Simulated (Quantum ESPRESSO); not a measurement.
Consider KFeF3 (Pm-3m).

```
CELL_PARAMETERS angstrom
4.11980 0.00000 0.00000
0.00000 4.11980 0.00000
0.00000 0.00000 4.11980
ATOMIC_POSITIONS crystal
Fe 0.00000 0.00000 0.00000
K 0.50000 0.50000 0.50000
F 0.00000 0.00000 0.50000
F 0.00000 0.50000 0.00000
F 0.50000 0.00000 0.00000
```

Absorber: atom 2, with 12 F at 2.91 Å (cuboctahedral, site symmetry m-3m). Method: Quantum ESPRESSO XSpectra, PBE + U (Fe 5.3 eV), excited-electron core hole (neutral cell), 10-atom cell with 5.8 Å between holes, 7×7×7 k points, dipole transitions, Lorentzian half width 0.37 eV up to 4 eV, rising linearly to 2.5 eV at 25 eV.

Where do the maxima of the K K edge fall?

Main maxima up to 30 eV above the zero (height): 4.3 eV (1.92), 7.8 eV (2.13) and 21.4 eV (0.86). A K edge sees empty p states on the absorber. The total-energy difference is 3624.70 eV. One term is added: -19.86 eV, since the hole is spin-paired here and a spin-polarised one costs that much less in the free atom (computed apart). The photon energy is then 3604.84 eV. The tabulated edge of the element is 3608.4 eV. The functional leaves an error of a few eV in such absolute values.

The K K spectrum (energy from the energy zero of the input (xe0, at the border of filled and empty states); intensity scaled to a mean of 1 over the first 20 eV; the points at xe0, where the cut of filled states can leave a spike, are interpolated):

```
E (eV)  intensity
  -2.0       0.04
  -1.5       0.04
  -1.0       0.06
  -0.5       0.08
   0.0       0.13
   0.5       0.20
   1.0       0.31
   1.5       0.33
   2.0       0.42
   2.5       0.62
   3.0       0.92
   3.5       1.19
   4.0       1.74
   4.5       1.82
   5.0       1.10
   5.5       0.96
   6.0       1.22
   6.5       1.62
   7.0       1.87
   7.5       2.10
   8.0       2.09
   8.5       1.94
   9.0       1.84
   9.5       1.64
  10.0       1.36
  10.5       1.12
  11.0       0.95
  11.5       0.85
  12.0       0.75
  12.5       0.66
  13.0       0.60
  13.5       0.56
  14.0       0.56
  14.5       0.58
  15.0       0.62
  15.5       0.67
  16.0       0.72
  16.5       0.78
  17.0       0.81
  17.5       0.82
  18.0       0.82
  18.5       0.81
  19.0       0.81
  19.5       0.82
  20.0       0.83
  20.5       0.85
  21.0       0.85
  21.5       0.86
  22.0       0.85
  22.5       0.84
  23.0       0.82
  23.5       0.81
  24.0       0.80
  24.5       0.80
  25.0       0.80
  25.5       0.81
  26.0       0.84
  26.5       0.87
  27.0       0.91
  27.5       0.97
  28.0       1.03
  28.5       1.10
  29.0       1.18
  29.5       1.25
  30.0       1.32
  30.5       1.36
  31.0       1.39
  31.5       1.39
  32.0       1.36
```

The unit cell's mesh shows no gap over 0.35 eV. That is right for a metallic compound; for a small-gap or correlated insulator it would be the fault of the functional or of the assumed magnetic order, and the hole would be screened too well. The spins start ferromagnetically in a simple order, which needn't be the measured one; gap and edge can depend on it. The holes are only 5.8 Å apart, so the shape is probably not converged with cell size; no larger cell was run here. The structure is a published determination, not relaxed.

Run times and hardware (KFeF3, cutoff 49 Ry), on shared hosts:

| program | run | level | atoms | k-mesh | core hole | hardware | wall time |
| --- | --- | --- | --- | --- | --- | --- | --- |
| Quantum ESPRESSO's pw.x | SCF | PBE+U, spin-polarised | 5 | 7×7×7 | – | 4 MPI ranks of Intel Xeon Platinum 8488C (Sapphire Rapids) | 21 s |
| Quantum ESPRESSO's pw.x | SCF | PBE+U, spin-polarised | 10 | 6×6×6 | XCH | 4 MPI ranks of Intel Xeon Platinum 8488C (Sapphire Rapids) | 72 s |
| Quantum ESPRESSO's xspectra.x | a stored spectrum broadened anew | PBE+U | 10 | 7×7×7 | XCH | 1 thread of Intel Xeon Platinum 8488C (Sapphire Rapids) | 8.6 s |

Each time is that of one step. Some steps read the files of earlier runs, which need not all be listed here.

[Banner, clock and machine lines of the logs are left out without a mark of their own.]

[Logs are printed without paths, hosts, clocks, repeated set-up lines and the standing remarks that a program may print on its own settings, such as how far it seeks lower states.]

[Hosts, paths, dates, database ids (printed as entryN), source tags and the programs' standing remarks are cut or masked in the printed files.]

[Lists of maxima count a maximum above −3 eV only where it reaches 4 % of the highest in the window and stands out from its surroundings by 2 % of it (1.5 % where it reaches 55 %); shoulders and weaker maxima are passed over, and of the rest the first, up to two pre-edge ones and the few strongest are named.]

[This study's Quantum ESPRESSO runs used version 7.5.]
